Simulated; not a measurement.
**Preparing LuAsO4 (I4_1/amd) as a host crystal**

Before any defect goes in: LuAsO4 (I4_1/amd) at rest, and how it screens a charge.

Main program and level: unnamed code; plane-wave PAW DFT, LDA; relaxation of the host's cell and atoms; PAW set soft_1, in the first sound run; inputs show where later runs differ.

This is a report of a sequence of runs, with most program output left out.

## 1. Set-up

The structure is tetragonal, space group I4_1/amd (No. 141). The conventional cell has a = 6.911 Å, b = 6.911 Å, c = 6.219 Å, α = 90.00°, β = 90.00°, γ = 90.00°. Nearest to Lu lie 8 O at 2.23 to 2.37 Å. As has 4 O at 1.69 Å nearest. Nearest to O lie 1 As at 1.69 Å and 2 Lu at 2.23 to 2.37 Å. Farther neighbours and most contacts between anions are not listed.

## 2. Host cell relaxation

Cell and atoms are relaxed together, until forces and stress fall under their thresholds.

The input, cell/input.yaml:

```yaml
crystal:
  lattice:
    - [-3.455371, 3.455371, 3.1094977]
    - [3.455371, -3.455371, 3.1094977]
    - [3.455371, 3.455371, -3.1094977]
  atoms:
    - { symbol: Lu, position: [0.0, 0.0, 0.0] }
    - { symbol: Lu, position: [0.75, 0.25, 0.5] }
    - { symbol: As, position: [0.25, 0.75, 0.5] }
    - { symbol: As, position: [0.5, 0.5, 0.0] }
    - { symbol: O, position: [0.50475125, 0.32053116, 0.18422009] }
    - { symbol: O, position: [0.07053116, 0.38631107, 0.31577991] }
    - { symbol: O, position: [0.07053116, 0.75475125, 0.68422009] }
    - { symbol: O, position: [0.13631107, 0.32053116, 0.81577991] }
    - { symbol: O, position: [0.67946884, 0.86368893, 0.18422009] }
    - { symbol: O, position: [0.24524875, 0.92946884, 0.31577991] }
    - { symbol: O, position: [0.61368893, 0.92946884, 0.68422009] }
    - { symbol: O, position: [0.67946884, 0.49524875, 0.81577991] }
basis:
  ecutwfc: 420
  xc_grid: 2
hamiltonian:
  xc: lda
  pseudopotentials: { kind: paw, paw: { folder: soft_1 }, xc_functional: pbe }
kpoints:
  mp_grid: { grid: [6, 6, 6] }
scf:
  occupations: { method: fixed }
  max_iter: 100
relax:
  f_tol: 0.005
  max_steps: 60
  cell: {}
output:
  forces: true
  stress: true
checkpoint:
  write: "../cell.run"
  compress: false
  write_wavefunctions: false
  write_every: 100000
```

On the command line:

```
$ dft run input.yaml --threads 4 --pin off --max-ram 15073MiB --backend cpu --events-out ev --progress --plain --runs-dir out
```

The job ended after 42 s (4 threads of Arm Neoverse V2, shared host; peak memory 0.71 GiB).

Step by step:

| step | energy less that of the first step (eV) | largest force component (eV/Å) | pressure (GPa) | volume (Å³) |
| --- | --- | --- | --- | --- |
| 1 | 0.0000 | 0.2146 | -3.80 | 148.50 |
| 2 | -0.0426 | 0.1914 | -0.11 | 145.31 |
| 3 | -0.0471 | 0.0125 | -0.04 | 145.63 |
| 4 | -0.0472 | 0.0034 | -0.01 | 145.64 |
| 5 | -0.0472 | 0.0011 | 0.00 | 145.64 |
| 6 | -0.0370 | 0.0013 | -0.11 | 145.64 |
| 7 | -0.0374 | 0.0002 | -0.01 | 145.56 |
| 8* | -0.0372 | 0.0002 | -0.01 | 145.56 |

Relaxation steps marked * repeat the geometry before them on a plane-wave basis chosen anew for their cell, so energy and pressure can jump there. The log counts 2 steps on a newly chosen plane-wave basis, not all of them marked here; energy and pressure can jump at such steps.

The run keeps the 16 symmetry operations that it works with, so distortions that break them were not tested.

| conventional cell, symmetrised | before | after | change |
| --- | --- | --- | --- |
| a (Å) | 6.911 | 6.870 | -0.6 % |
| b (Å) | 6.911 | 6.870 | -0.6 % |
| c (Å) | 6.219 | 6.169 | -0.8 % |
| volume (Å³/atom) | 12.38 | 12.13 | -2.0 % |

Numbers from this step:

```
pressure : -0.01103 GPa
```

The relaxation ends with a largest force component of 2.0e-4 eV/Å and a pressure of -0.01 GPa.

## 3. Dielectric tensors of the host

The response to a uniform electric field gives the electronic dielectric tensor.

This step: plane-wave PAW DFPT, PBEsol; dielectric tensors, Born charges and zone-centre modes of the host; PAW set soft_1.

The input, eps/input.yaml:

```yaml
crystal:
  lattice:
    - [-3.4348161743, 3.4348161743, 3.0845032794]
    - [3.4348161743, -3.4348161743, 3.0845032794]
    - [3.4348161743, 3.4348161743, -3.0845032794]
  atoms:
    - { symbol: Lu, position: [0.0, 0.0, 0.0] }
    - { symbol: Lu, position: [0.75, 0.25, 0.5] }
    - { symbol: As, position: [0.25, 0.75, 0.5] }
    - { symbol: As, position: [0.5, 0.5, 0.0] }
    - { symbol: O, position: [0.5039049509, 0.319959868, 0.1839450829] }
    - { symbol: O, position: [0.069959868, 0.3860147851, 0.3160549171] }
    - { symbol: O, position: [0.069959868, 0.7539049509, 0.6839450829] }
    - { symbol: O, position: [0.1360147851, 0.319959868, 0.8160549171] }
    - { symbol: O, position: [0.680040132, 0.8639852149, 0.1839450829] }
    - { symbol: O, position: [0.2460950491, 0.930040132, 0.3160549171] }
    - { symbol: O, position: [0.6139852149, 0.930040132, 0.6839450829] }
    - { symbol: O, position: [0.680040132, 0.4960950491, 0.8160549171] }
basis:
  ecutwfc: 420
hamiltonian:
  xc: pbesol
  pseudopotentials: { kind: paw, paw: { folder: soft_1 }, xc_functional: pbe }
kpoints:
  mp_grid: { grid: [5, 5, 5] }
scf:
  occupations: { method: fixed }
  max_iter: 100
phonons:
  method: dfpt
  dielectric: true
  rigid_motions: translations
```

It took 6.1 min on 4 threads; peak memory 3 GiB; 24 min of CPU time.

Electronic dielectric tensor:

```
3.56 0.00 0.00
0.00 3.56 0.00
0.00 0.00 4.07
```

Static dielectric tensor:

```
 9.12  0.00  0.00
 0.00  9.12  0.00
 0.00  0.00 10.40
```

The principal values of the electronic dielectric tensor are 3.56, 3.56 and 4.07. The principal values of the static dielectric tensor are 9.12, 9.12 and 10.40.

## 4. Primitive cell on a dense mesh

A dense mesh gives the host's converged energy, against which the supercell's sampling is tested.

This step: plane-wave PAW DFT, LDA; single point of the host's primitive cell on a dense mesh; PAW set soft_1.

dense/input.yaml, as its differences from eps/input.yaml of step 3:

```diff
@@ -20,13 +20,10 @@
   ecutwfc: 420
+  xc_grid: 2
 hamiltonian:
-  xc: pbesol
+  xc: lda
   pseudopotentials: { kind: paw, paw: { folder: soft_1 }, xc_functional: pbe }
 kpoints:
-  mp_grid: { grid: [5, 5, 5] }
+  mp_grid: { grid: [6, 6, 6] }
 scf:
-  occupations: { method: fixed }
-  max_iter: 100
-phonons:
-  method: dfpt
-  dielectric: true
-  rigid_motions: translations
+  occupations: { method: fermi_dirac, width: 0.01 }
+  max_iter: 80
```

Run time: 7.8 s. Hardware: 4 threads; peak memory 0.68 GiB.

## 5. Self-consistent run

This step: plane-wave PAW DFT, LDA; single point of the defect-free supercell, a test of its k-points; PAW set soft_1.

System of this step: LuAsO4 (I4_1/amd). Symmetry: I4_1/amd, No. 141, tetragonal system. Conventional cell: a = 6.870 Å, b = 6.870 Å, c = 6.169 Å, α = 90.00°, β = 90.00°, γ = 90.00°. Nearest to Lu lie 8 O at 2.21 to 2.34 Å. As has 4 O at 1.68 Å nearest. Nearest to O lie 1 As at 1.68 Å and 2 Lu at 2.21 to 2.34 Å. Farther neighbours and most contacts between anions are not listed.

The input, pristine.sampling/input.yaml:

```yaml
crystal:
  lattice:
    - [6.8696323486, 0.0, 0.0]
    - [0.0, 6.8696323486, 0.0]
    - [0.0, 0.0, 6.1690065588]
  atoms:
    - { symbol: Lu, position: [0.0, 0.0, 0.0] }
    - { symbol: Lu, position: [0.5, 0.5, 0.5] }
    - { symbol: Lu, position: [0.0, 0.5, 0.25] }
    - { symbol: Lu, position: [0.5, 0.0, 0.75] }
    - { symbol: As, position: [0.0, 0.5, 0.75] }
    - { symbol: As, position: [0.5, 0.0, 0.25] }
    - { symbol: As, position: [0.0, 0.0, 0.5] }
    - { symbol: As, position: [0.5, 0.5, 0.0] }
    - { symbol: O, position: [0.0, 0.1839450829, 0.319959868] }
    - { symbol: O, position: [0.5, 0.6839450829, 0.819959868] }
    - { symbol: O, position: [0.3160549171, 0.0, 0.069959868] }
    - { symbol: O, position: [0.8160549171, 0.5, 0.569959868] }
    - { symbol: O, position: [0.1839450829, 0.5, 0.569959868] }
    - { symbol: O, position: [0.6839450829, 0.0, 0.069959868] }
    - { symbol: O, position: [0.0, 0.8160549171, 0.319959868] }
    - { symbol: O, position: [0.5, 0.3160549171, 0.819959868] }
    - { symbol: O, position: [0.1839450829, 0.0, 0.680040132] }
    - { symbol: O, position: [0.6839450829, 0.5, 0.180040132] }
    - { symbol: O, position: [0.0, 0.3160549171, 0.930040132] }
    - { symbol: O, position: [0.5, 0.8160549171, 0.430040132] }
    - { symbol: O, position: [0.0, 0.6839450829, 0.930040132] }
    - { symbol: O, position: [0.5, 0.1839450829, 0.430040132] }
    - { symbol: O, position: [0.3160549171, 0.5, 0.180040132] }
    - { symbol: O, position: [0.8160549171, 0.0, 0.680040132] }
basis:
  ecutwfc: 420
  xc_grid: 2
hamiltonian:
  xc: lda
  pseudopotentials: { kind: paw, paw: { folder: soft_1 }, xc_functional: pbe }
kpoints:
  mp_grid: { grid: [1, 1, 1], shift: [0.25, 0.25, 0.25] }
scf:
  occupations: { method: fermi_dirac, width: 0.01 }
  max_iter: 80
```

Elapsed: 1.6 s, on 4 threads; peak memory 0.51 GiB; 5.5 s of CPU time.

This step gave:

```yaml
energy_over_dense_mesh: -0.002339 eV/atom
```

## 6. Defect free supercell relaxed from its symmetric sites

This cell, the one that will hold the defects, is built from the relaxed host. Its coarser k-points can move the atoms a little, so it is relaxed from the symmetric sites, as the reference for the test of stability.

This step: plane-wave PAW DFT, LDA; relaxation of the defect-free supercell from its symmetric sites; PAW set soft_1.

pristine.symmetric/input.yaml, as its differences from pristine.sampling/input.yaml of step 5:

```diff
@@ -41 +41,12 @@
   max_iter: 80
+output:
+  forces: true
+relax:
+  f_tol: 0.01
+  max_steps: 60
+  escape_saddle: false
+checkpoint:
+  write: "../pristine.symmetric.run"
+  compress: false
+  write_wavefunctions: false
+  write_every: 100000
```

The job ended after 3.4 s (4 threads; peak memory 0.54 GiB).

Step by step:

| step | energy less that of the first step (eV) | largest force component (eV/Å) |
| --- | --- | --- |
| 1 | 0.0000 | 0.0369 |
| 2 | -0.0007 | 0.0181 |
| 3 | -0.0009 | 0.0062 |

The run keeps the 8 symmetry operations that it works with, so distortions that break them were not tested.

The relaxed structure:

```
Lu As O
1.0
     6.86963    0.00000    0.00000
     0.00000    6.86963    0.00000
     0.00000    0.00000    6.16901
Lu As O
4 4 16
Direct
  0.99975 0.00025 0.00000
  0.49975 0.50025 0.50000
  0.00025 0.49975 0.25000
  0.50025 0.99975 0.75000
  0.99980 0.50020 0.75000
  0.49980 0.00020 0.25000
  0.00020 0.99980 0.50000
  0.50020 0.49980 0.00000
  0.00034 0.18417 0.32047
  0.50034 0.68417 0.82047
  0.31636 0.00074 0.06910
  0.81636 0.50074 0.56910
  0.18417 0.50034 0.57047
  0.68417 0.00034 0.07047
  0.00074 0.81636 0.31910
  0.50074 0.31636 0.81910
  0.18364 0.99926 0.68090
  0.68364 0.49926 0.18090
  0.99966 0.31583 0.92953
  0.49966 0.81583 0.42953
  0.99926 0.68364 0.93090
  0.49926 0.18364 0.43090
  0.31583 0.49966 0.17953
  0.81583 0.99966 0.67953
```

From the first step to the last the energy fell by 0.001 eV, and the largest move was 0.008 Å (O15 and 7 other atoms alike).

## 7. Defect free supercell relaxed from displaced atoms

This step: plane-wave PAW DFT, LDA; relaxation of the defect-free supercell from random displacements, a test of the host's stability; PAW set soft_1.

pristine.rattled/input.yaml, as its differences from pristine.symmetric/input.yaml of step 6:

```diff
@@ -45,6 +45,6 @@
   f_tol: 0.01
-  max_steps: 60
-  escape_saddle: false
+  max_steps: 120
+  random_displacement: { amplitude: 0.08, seed: 1920 }
 checkpoint:
-  write: "../pristine.symmetric.run"
+  write: "../pristine.rattled.run"
   compress: false
```

Elapsed: 15 s, on 4 threads; peak memory 0.56 GiB.

The steps of the relaxation:

| step | energy less that of the first step (eV) | largest force component (eV/Å) |
| --- | --- | --- |
| 1 | 0.0000 | 5.8645 |
| 2 | -1.1388 | 1.9740 |
| 3 | -1.4596 | 0.0468 |
| 4 | -1.4596 | 0.0468 |
| 5 | -1.4582 | 0.0608 |
| 6 | -1.4604 | 0.0234 |
| 7 | -1.4604 | 0.0113 |
| 8 | -1.4605 | 0.0068 |

Relaxation steps 5, 7 were tried and not accepted.

Final coordinates:

```xyz
24
Lattice="6.8696 0.0000 0.0000 0.0000 6.8696 0.0000 0.0000 0.0000 6.1690" Properties=species:S:1:pos:R:3 pbc="T T T"
Lu   -0.0063    0.0070   -0.0082
Lu    3.4281    3.4415    3.0762
Lu   -0.0037    3.4384    1.5340
Lu    3.4315    0.0033    4.6185
As   -0.0067    3.4418    4.6185
As    3.4286    0.0068    1.5340
As   -0.0034    0.0036    3.0764
As    3.4312    3.4380   -0.0083
O    -0.0034    1.2699    1.9684
O     3.4315    4.7044    5.0529
O     2.1678    0.0115    0.4188
O     5.6024    3.4465    3.5031
O     1.2593    3.4420    3.5104
O     4.6945    0.0071    0.4257
O     0.0015    5.6129    1.9607
O     3.4358    2.1778    5.0450
O     1.2572   -0.0018    4.1916
O     4.6918    3.4328    1.1069
O    -0.0066    2.1754    5.7264
O     3.4291    5.6101    2.6418
O    -0.0120    4.7021    5.7341
O     3.4234    1.2671    2.6496
O     2.1652    3.4382    1.0999
O     5.6002    0.0039    4.1845
```

The relaxation ends 61 meV an atom lower than the displaced start, with a largest force component of 0.0068 eV/Å.

## 8. Summary of results

| Item | Value |
| --- | --- |
| primitive cell vectors, lengths | 5.754, 5.754, 5.754 Å |
| electronic dielectric constant | principal values (3.56, 3.56, 4.07) |
| static dielectric constant | principal values (9.12, 9.12, 10.40) |
| gap on the k-mesh of the response run (PBEsol) | 4.04 eV |
| supercell relaxed in its symmetry less the displaced and relaxed one | 0.000 eV |
| energy an atom at one point at (¼, ¼, ¼) less that on the dense mesh | -0.002 eV |

**Reading.** Step 7: The energy fell by 1.461 eV from the randomly displaced start; against the sites as typed, O21 ends farthest off, by 0.01 Å, once the mean shift is taken out. The displaced cell ends within 0.01 eV of the symmetric one relaxed in its symmetry, so no lower structure shows in this supercell. The k-mesh can miss the band edges, so this gap is an upper bound at this level. All at zero temperature.

[Logs are printed without paths, hosts, clocks, repeated set-up lines and the standing remarks that a program may print on its own settings, such as how far it seeks lower states.]

[Hosts, paths, dates, database ids (printed as entryN), source tags and the programs' standing remarks are cut or masked in the printed files.]

[Runs of the host that timed out are not shown.]

[For some hosts the program warned that the k-mesh of the response run may be too coarse for force constants and the static dielectric constant; such warnings are not always shown.]
